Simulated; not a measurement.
# Na2WO4 (Fd-3m): Li_Na, q = −1, part 2 of 2

Wanted: the geometry of Li_Na at charge −1 in Na2WO4 (Fd-3m), and the states that it brings. We take a cell of 56 host atoms with 1 Na taken out and 1 Li put in.

Plane-wave PAW DFT, PBEsol; relaxation and single points of a defect supercell at fixed charge in a uniform background.

So far: Set-up; Relaxation, PBEsol.

### Step 3. Single point

Level of this step: plane-wave PAW DFT, PBEsol; single point of a charged defect supercell on the structure relaxed with PBEsol; PAW set soft_1.

This run also reports how far each state near the gap is spread, and the spin density at the nuclei.

The input, qm1_M1.point/input.yaml:

```yaml
crystal:
  checkpoint: "../qm1_M1.relax_smeared.run"
  host: checkpoint
total_charge: -1
basis:
  ecutwfc: 420
  xc_grid: 2
hamiltonian:
  xc: pbesol
  pseudopotentials: { kind: paw, paw: { folder: soft_1 }, xc_functional: pbe }
kpoints:
  mp_grid: { grid: [1, 1, 1] }
magnetization:
  spin_polarized: true
  initial_magnetization: 1
  spin_locking: { lock_magnetization: hard }
scf:
  occupations: { method: fermi_dirac, width: 0.01 }
  max_iter: 100
output:
  forces: true
  eigenvalues: true
  charged_corrections:
    epsilon: 2.86
    static_epsilon: 6.1
    defect_position: [0.875, 0.375, 0.625]
  eigenstates: { localisation: true }
  populations: true
  efg: {}
  band_densities: [{ bands: [v1, v1] }, { bands: [c1, c1] }]
  write_density: true
  write_potential: true
  volumetric_format: npy
checkpoint:
  read: "../qm1_M1.relax_smeared.run"
  write: "../qm1_M1.point.run"
  compress: false
  write_wavefunctions: false
  write_every: 100000
```

Command:

```console
dft run input.yaml --threads 4 --pin off --max-ram 7536MiB --backend cpu --events-out ev --progress --plain --runs-dir out
```

Numbers of over 12 decimals in the logs are rounded to 6 here.

Output:

```text
[...]
crystal.checkpoint: the structure is that of <dir>, a `relax` run, at its step 5: its result, under pbesol at a charge of -1 e; 56 atoms read, 0 with a starting moment; crystal.structure_sha256 for this input is
W: output.efg is read without spin–orbit coupling, which moves field gradients at and beside such atoms by some per cent and up to a factor of two; PAW files take it under magnetization.noncollinear and magnetization.spin_orbit
[...]
Crystal: 56 atoms, lattice volume = 755.765 Å³
Basis set: ecut = 420 eV, 14771 PW (Γ), exchange–correlation on 128×128×128 points (8 copies of the dense FFT grid, shifted against one another)
Bands: 278, of which v1, the nominal top of the filled ones, is band 222 counted from 1 (221 counted from 0)
Symmetry: 1 space group operations
[...]
k-points: 1
[...]
Stability of the state it starts from, as read at its close in the collinear treatment: not read negative (Ritz values of 1 − χ₀K, real part plus size of imaginary part, from 1.0 to 1.4, by its mixing steps under no symmetry); [...]
Starting moments: Σ|m| = 1 μB on 56 of 56 sites; this step starts from the density that it was given
[...]
SCF iter   1: F=—  HF=-122379.529199 eV  |F-HF|=—  |Δ(HF+E_count)|=         —  Δρ=1.47e-6 (↑1.47e-6 ↓1.45e-6)  dr2=7.51e-8  dr2_m=1.45e-11  M=1.000 μB ∫|m|=1.069 μB  β_m=0.30  ethr=5.34e-11  ⟨swp⟩=3.5  Hψ=869  notcnv=0
[...]
SCF iter   2: F=-122379.529199 eV  HF=-122379.529199 eV  |F-HF|=1.16e-10  |Δ(HF+E_count)|=   1.27e-8  Δρ=3.16e-7 (↑3.16e-7 ↓3.02e-7)  dr2=3.60e-9  dr2_m=6.68e-12  M=1.000 μB ∫|m|=1.069 μB  ethr=1.69e-11  ⟨swp⟩=7.0  Hψ=2546  notcnv=0
SCF 1 converged in 2 iterations: F = -122379.529199 eV  dr2 = 3.60e-9
[...]
SCF converged after 2 iterations
[...]
Magnetization: 1.0000 μB (222.0000 up, 221.0000 down)
Absolute magnetization: 1.0752 μB (∫|ρ↑−ρ↓|, with the PAW one-centre terms)
[...]
Per-site moments (μB) at R_I (Å): [(0.00392134, 0.980941), (0.00314477, 0.982222), (0.00393331, 0.981158), [... 53 left out ...]
Free energy (F): -122379.529199 eV
[...]
Internal energy: -122379.529199 eV  (E = F + TS)
E sigma→0 (E₀):  -122379.529199 eV
Entropy (-TS):   -0.000000 eV (-0.000 meV/atom)
Fermi energy:    9.082781 (↑ 9.197342, ↓ 6.671888) eV
[...]
--- Forces (eV/Å), atoms counted from 1 ---
  atom   1  Na     0.00179260    -0.00194117    -0.00052998
  atom   2  Na    -0.00045873    -0.00009661    -0.00060318
  atom   3  Na    -0.00051238     0.00219657     0.00200681
  [... 4 atoms left out ...]
  atom   8  Na    -0.00254102     0.00109569    -0.00036304
  [... 2 atoms left out ...]
  atom  11  Li     0.00110798    -0.00038659     0.00313781
  [... 3 atoms left out ...]
  atom  15  Na    -0.00078214    -0.00088562    -0.00346751
  [... 12 atoms left out ...]
  atom  28  O     -0.00010396    -0.00179038    -0.00124501
  atom  29  O     -0.00195991     0.00113987    -0.00233504
  [... 9 atoms left out ...]
  atom  39  O      0.00097887     0.00173566    -0.00027882
  [... 3 atoms left out ...]
  atom  43  O     -0.00068218     0.00211020     0.00054004
  [... 3 atoms left out ...]
  atom  47  O      0.00107368    -0.00150912     0.00176632
  [... 7 atoms left out ...]
  atom  55  O     -0.00126668    -0.00088136    -0.00239671
  [... 1 atom left out ...]
  max |Σ_I F_I| component: 8.00e-5 eV/Å
--- PAW observables at the nuclei: V_zz in 10²¹ V/m², potentials from the cell's mean, atoms counted from 1 ---
  [... 4 lines on atoms farther from the defect left out ...]
  atom   3  Na V_zz =    +0.873664   η = 0.2544   by run symmetry: allowed
            electrostatic potential = -979.652715 V   contact ρ = 5895.259680 e/Å³   contact ρ_s (e/Å³): all electrons +0.264289, valence +0.256427
  [... 8 lines on atoms farther from the defect left out ...]
  atom   8  Na V_zz =    +0.871858   η = 0.2719   by run symmetry: allowed
[...]
atom  11  Li V_zz =    +0.135852   η = 0.0181   by run symmetry: allowed
[...]
atom  15  Na V_zz =    +0.872654   η = 0.2724   by run symmetry: allowed
[...]
atom  28  O  V_zz =    +2.061369   η = 0.0149   by run symmetry: allowed
[...]
atom  29  O  V_zz =    +2.095241   η = 0.0112   by run symmetry: allowed
[...]
atom  39  O  V_zz =    +1.997360   η = 0.0105   by run symmetry: allowed
[...]
atom  43  O  V_zz =    +2.040599   η = 0.0143   by run symmetry: allowed
[...]
atom  47  O  V_zz =    +2.004183   η = 0.0120   by run symmetry: allowed
[...]
atom  55  O  V_zz =    +2.101186   η = 0.0083   by run symmetry: allowed
[...]
--- Charged-cell corrections in eV (Makov–Payne, q = -1.000 e, ε = 2.860 of the electrons, 6.100 with the ions) ---
[...]
E_corr1          = +0.784149  (monopole, q²α_M/2εL)
  F Makov-Payne    = n/a  (the rows are of the electrons' constant alone; dft place-levels tells what screens the charge)
[...]
--- Band table (eV) ---
[...]
--- Löwdin populations: 56 sites ---
  site symbol       q [e]    m [muB]
     0     Na      8.2999     0.0293
     1     Na      8.2975     0.0250
     2     Na      8.2999     0.0293
  [... 4 atoms left out ...]
     7     Na      8.2999     0.0294
  [... 2 atoms left out ...]
    10     Li      2.3022     0.0220
  [... 3 atoms left out ...]
    14     Na      8.2999     0.0296
  [... 12 atoms left out ...]
    27      O      6.7438     0.0059
    28      O      6.7474     0.0060
  [... 9 atoms left out ...]
    38      O      6.7367     0.0059
  [... 3 atoms left out ...]
    42      O      6.7415     0.0059
  [... 3 atoms left out ...]
    46      O      6.7376     0.0059
  [... 7 atoms left out ...]
    54      O      6.7481     0.0060
  [... 1 atom left out ...]
  spilling = 0.004871 (of n_electrons = 443.000000)
--- Band densities, each state counted as filled ---
  window                                       electrons  max residual (eV)  cut levels
  bands: [v1, v1]                    1.000000 + 1.000000             1.5e-5           0
  bands: [c1, c1]                    1.000000 + 1.000000             2.9e-5           2
```

Run time: 15 s. Hardware: 4 threads of Arm Neoverse V1, shared host; peak memory 1.4 GiB; 55 s of CPU time.

From eigenstates.tsv, first k-point; energies on the run's zero. The participation number counts the atoms that a state is spread over, of 56; bands count from 0.

```
spin  band  energy (eV)  occupation  participation  largest share on  share
down   215        4.086        1.00           22.4               O53   0.07
down   216        4.086        1.00           21.8               O32   0.08
down   217        4.129        1.00           16.3               O55   0.11
down   218        4.183        1.00           27.0               O43   0.05
down   219        4.184        1.00           25.6               O39   0.08
down   220        4.202        1.00           24.8               O39   0.05
down   221        9.139        0.00           53.6               W17   0.02
down   222        9.395        0.00           14.4               W17   0.17
down   223        9.396        0.00           14.3               W22   0.20
down   224        9.411        0.00           16.7               W18   0.15
down   225        9.411        0.00           16.1               W23   0.15
  up   216        4.079        1.00           21.9               O32   0.08
  up   217        4.122        1.00           16.3               O55   0.11
  up   218        4.178        1.00           27.0               O43   0.05
  up   219        4.179        1.00           25.7               O39   0.07
  up   220        4.197        1.00           24.9               O39   0.05
  up   221        9.027        1.00           53.6               W17   0.02
  up   222        9.376        0.00           14.4               W17   0.17
  up   223        9.377        0.00           14.3               W22   0.20
  up   224        9.396        0.00           18.9               W18   0.13
  up   225        9.397        0.00           18.1               W23   0.13
  up   226        9.408        0.00           17.5               W19   0.15
```

Under PBEsol at the zone centre alone, the highest filled state is spin up, spread over 54 of 56 atoms, and the lowest empty one, 0.11 eV above it, is spin down, spread over 54 of 56 atoms.

Valence electrons by atom (Löwdin), nearest atoms first, with the excess over far atoms of the same element, which can also hold differences between inequivalent host sites (the log counts sites from 0):

```
atom  distance from the centre (Å)  electrons  excess
Li11                          0.07      2.302       -
 O55                          2.28      6.748   0.009
 O29                          2.28      6.747   0.008
 O28                          2.29      6.744   0.004
 O43                          2.29      6.742   0.002
 O47                          2.30      6.738  -0.002
 O39                          2.30      6.737  -0.003
Na15                          3.18      8.300   0.003
```

The atoms' spheres hold 0.13 of the 1 μB, none over 0.01 μB.

Isotropic hyperfine couplings from the contact spin densities (Fermi contact term with core polarisation, no dipolar part), the largest:

```
atom  isotope  distance from the centre (Å)  contact spin density (e/Å³)  A (MHz)
 W17     183W                          3.73                         4.37    122.0
 W22     183W                          3.73                         4.36    121.9
 W20     183W                          3.73                         4.35    121.6
 W21     183W                          3.73                         4.34    121.3
 W24     183W                          3.73                         4.32    120.5
 W19     183W                          3.74                         4.31    120.3
 W23     183W                          5.91                         3.91    109.2
 W18     183W                          5.91                         3.91    109.2
 O25      17O                          4.92                        0.529    -47.5
 O32      17O                          4.91                        0.529    -47.5
```

Spin density in the ac plane at fractional y = 0.375, through the centre, with atoms of Na and Li and O within 0.45 Å of it.

Ten even steps from '_' (-0.20 × 1e-2 e/Å³) to '@' (1.03 × 1e-2 e/Å³), each cell a mean:
```
==++++==----::::......::::--::::::::::::::::......::
--++****++==::....::....::::::::::..::::....--++::..
--++******++--..++##..__..::::::==::........##%%::..
--==++****++--..**%%____..::::::--::..::....::..__..
----==++++++==::::::__..::::::......::::::....__....
::--------====--::::::::::::::::..::::::::::....::::
::::......::--======------::::......::::::::::::::::
::..__..--..--++**++++====::..::::....::::::::::::::
....__**%%::::==******++==::..**##......::..::--::::
....::====..::==++******++::..++==__....::::::::..::
::..........::--====++++++--......__..::::::::::::::
::::......::::----------====--::::::::::::::::::::::
::::::..::::::::........::==++====----::::........::
::::......::::::..__====..--++**++++==--..____......
....::==::..::..__..%%##..--++******==--..__--==::..
::..::--::::::::....----..::==++****++--..::%%**::..
::::::..::::::::::........::--==++++++==::..::::..::
::::::::::::--::::::....::::::::----====----::::::::
::::....::::::::::::..::::::..........--==++====----
::..____....::::::::....::....::****::::==++**++==--
::....::......::..----..::....::**++....--++****++--
::::##@@--....::..::::..::::....____..::--++****++==
::..--==....::::::....::::::::........::--==++++++==
==::::..::::::::::::::::::--::::::::::::--------====
```
Columns run along a (9.1 Å), rows up along c (9.1 Å). Atoms in or near the plane, at fractional coordinates: Na at (0.12, 0.38), Na at (0.63, 0.87), Na at (0.38, 0.12), Li at (0.88, 0.63), O at (0.13, 0.64), O at (0.64, 0.14), O at (0.36, 0.86), O at (0.86, 0.37), O at (0.11, 0.11), O at (0.62, 0.61), O at (0.39, 0.39), O at (0.89, 0.87).

Electrostatic potential energy in the ac plane at fractional y = 0.375, through the centre, with atoms of Na and Li and O within 0.45 Å of it. With pseudopotentials it is smooth inside the atoms' cores, unlike the true potential.

Ten even steps from '_' (-43 eV) to '@' (11 eV), each cell a mean:
```
##%%%%@@@@@@@@@@@@@@@@@@@@@@@@%%%%%%@@@@@@@@@@%%%%%%
%%%%@@@@@@@@@@@@##++**@@@@@@%%==::--##@@@@%%++--++%%
@@@@@@@@@@@@@@%%--..::**@@@@**______++@@@@##::__::##
@@@@@@@@@@@@@@##::__::**@@@@##..____**@@@@##--::--%%
@@@@@@@@@@%%%%%%**==++%%@@@@%%**++**%%@@@@@@##**%%@@
@@@@@@@@%%%%####%%%%@@@@@@@@@@@@@@@@@@@@@@@@@@@@@@@@
@@@@%%####%%##%%%%@@@@@@@@@@@@@@@@@@@@@@@@@@%%%%@@@@
@@%%==::--##%%%%@@@@@@@@@@@@@@##++##@@@@@@##++==**@@
@@##::__::##@@@@@@@@@@@@@@@@##--..--%%@@@@**::::++%%
@@%%==--==%%@@@@@@@@@@@@@@@@##::..::##@@@@##==--**%%
@@@@@@%%@@@@@@@@@@@@@@%%%%%%%%**==**@@@@@@@@%%##%%@@
@@@@@@@@@@@@@@@@@@@@@@%%####%%%%@@@@@@@@@@@@@@@@@@@@
@@@@%%%%%%@@@@@@@@%%##%%%%##%%%%@@@@@@@@@@@@@@@@@@@@
@@##--..--%%@@@@%%--::--##%%%%@@@@@@@@@@@@**==++%%@@
@@++______**@@@@**::__::##@@@@@@@@@@@@@@%%--__::**@@
@@**..__..##@@@@%%==--++@@@@@@@@@@@@@@@@%%--..::##@@
@@%%##++##%%@@@@@@@@%%@@@@@@@@@@@@@@%%%%%%##**##@@@@
@@@@@@@@@@@@@@@@@@@@@@@@@@@@@@@@@@@@%%####%%@@@@@@@@
@@@@@@@@@@@@@@@@%%%%%%%%@@@@@@@@####%%%%%%%%@@@@@@@@
@@@@****%%@@@@%%**::::++%%@@@@++::::**%%%%@@@@@@@@@@
@@++::..==@@@@%%::____::%%@@%%==....==@@@@@@@@@@@@@@
@@++....==@@@@%%==____--%%@@@@**----##@@@@@@@@@@@@@@
%%##====##@@@@@@%%++++##@@@@@@@@%%%%@@@@@@@@@@@@%%%%
##%%%%@@@@@@@@@@@@@@@@@@@@@@@@@@@@@@@@@@@@@@@@@@%%##
```
Columns run along a (9.1 Å; values clipped at the 3rd and 97th percentile), rows up along c (9.1 Å). Atoms in or near the plane, at fractional coordinates: Na at (0.12, 0.38), Na at (0.63, 0.87), Na at (0.38, 0.12), Li at (0.88, 0.63), O at (0.13, 0.64), O at (0.64, 0.14), O at (0.36, 0.86), O at (0.86, 0.37), O at (0.11, 0.11), O at (0.62, 0.61), O at (0.39, 0.39), O at (0.89, 0.87).

Valence density in the ac plane at fractional y = 0.375, through the centre, with atoms of Na and Li and O within 0.45 Å of it. It is the smooth field of the valence electrons, not physical close to the nuclei.

Ten steps, logarithmic in the rise over the least value, from '_' (0 e/Å³) to '@' (20 e/Å³), each cell a mean:
```
......__________........______......______..::--::::
....__________::--++==::..__..++##++::__..--++**++--
..__________..--**##**==..__--%%@@%%==....==####**--
..__________..--**##**==..__--##@@##--__..--**##++--
__________....--==++++--..__..--++--..____::--==--..
____........::::::::::..________..__________......__
__..--==--::::......__________..::..________________
..--++****--::..____________::==++==::______==++::__
..==**##**==::____________..--**##**--..__::####==__
..--++**++--..____________::==**##**--..__..++**--__
__..::--::..____________..::--==++==::______________
______..__________........::::::::::..______________
____..::..______..--==--::::....________..::::::..__
__::**##++::__..--****++--....__________::==++++--..
__==%%@@%%--__..==####**==..__________..--**####==..
__--##%%##::__..--++**++--..__________..--++##**==..
__..--==--______..::--::..__________....::--====::..
__________________....________........::::::::....__
__....::..________..::..____..::====--::....________
..--====--..____--####==____::==****==::..__________
::==**##++::....**@@@@**....--++####++::..__________
::++####++--....++%%%%++..__::==****==::__________..
::--++++==::____..====::____..::----::____________..
::::::::..______________________..____________......
```
Columns run along a (9.1 Å), rows up along c (9.1 Å). Atoms in or near the plane, at fractional coordinates: Na at (0.12, 0.38), Na at (0.63, 0.87), Na at (0.38, 0.12), Li at (0.88, 0.63), O at (0.13, 0.64), O at (0.64, 0.14), O at (0.36, 0.86), O at (0.86, 0.37), O at (0.11, 0.11), O at (0.62, 0.61), O at (0.39, 0.39), O at (0.89, 0.87).

From the caveats of place-levels on the PBEsol run of this state at the zone centre alone, each cut to its opening words:

- charge −1 (1 μB): it parts from the run at its places by a charge that spreads by about 4.1 Å along one vector (1.6 Å or more is wide), by its potential at epsilon 2.86, taken [...]
- charge −1 (1 μB): its only k-point is the zone centre, where a defect's energies can be off by tenths of an eV or more
- charge −1 (1 μB): flagged: stability check not made

### Step 4. Outcome

```json
{
 "charge": "−1",
 "total moment": "1.00 μB, locked in the input",
 "energy gained in the first finished relaxation of this state as set up": "1.17 eV, from the randomly displaced start",
 "largest displacement from the ideal sites": "0.11 Å",
 "neighbours of Li11": "O 2.23, O 2.23, O 2.28, O 2.30, O 2.35, O 2.36 Å",
 "move of Li11 off its site": "0.07 Å",
 "highest filled state at the first k-point": "spin up, spread over 54 of 56 atoms",
 "lowest empty state at the first k-point": "0.11 eV above it, spin down, spread over 54 of 56 atoms"
}
```

**Reading.** At charge −1 the cell relaxes by 1.17 eV from its start (a figure that depends in part on that start) in its first finished relaxation; after the last one (PBEsol) atoms stand up to 0.11 Å from the ideal sites; at the first k-point the highest filled state is spread over 54 of 56 atoms and the lowest empty one lies 0.11 eV above it. place-levels (PBEsol) holds charge −1 at 1 μB. The energy fell by 1.173 eV from the randomly displaced start; against the sites as typed, O29 ends farthest off, by 0.11 Å, once the mean shift is taken out. Against a neutral run at the same places, place-levels reads the difference in charge as wide (4.06 Å where it is widest against the cell, wide from 1.58 Å); the carrier so read can be that of either run. Under PBEsol the spin or a carrier reads as spread out; as far as it is, those hyperfine couplings shrink as the cell grows and aren't those of a centre alone. What this leaves open: sampling at the zone centre alone can move energies of charged and open-shell states by tenths of an eV or more in cells of this size; PBEsol makes the gap too small and tends to spread out bound carriers; spin–orbit coupling, which can matter with heavy atoms, is left out.

[Logs are printed without paths, hosts, clocks, repeated set-up lines and the standing remarks that a program may print on its own settings, such as how far it seeks lower states.]

[Hosts, paths, dates, database ids (printed as entryN), source tags and the programs' standing remarks are cut or masked in the printed files.]

[A defect's name tells the site on which it was built; relaxed atoms can leave that site.]

[For some hosts the program warned that the k-mesh of the response run may be too coarse for force constants and the static dielectric constant; such warnings are not shown here.]
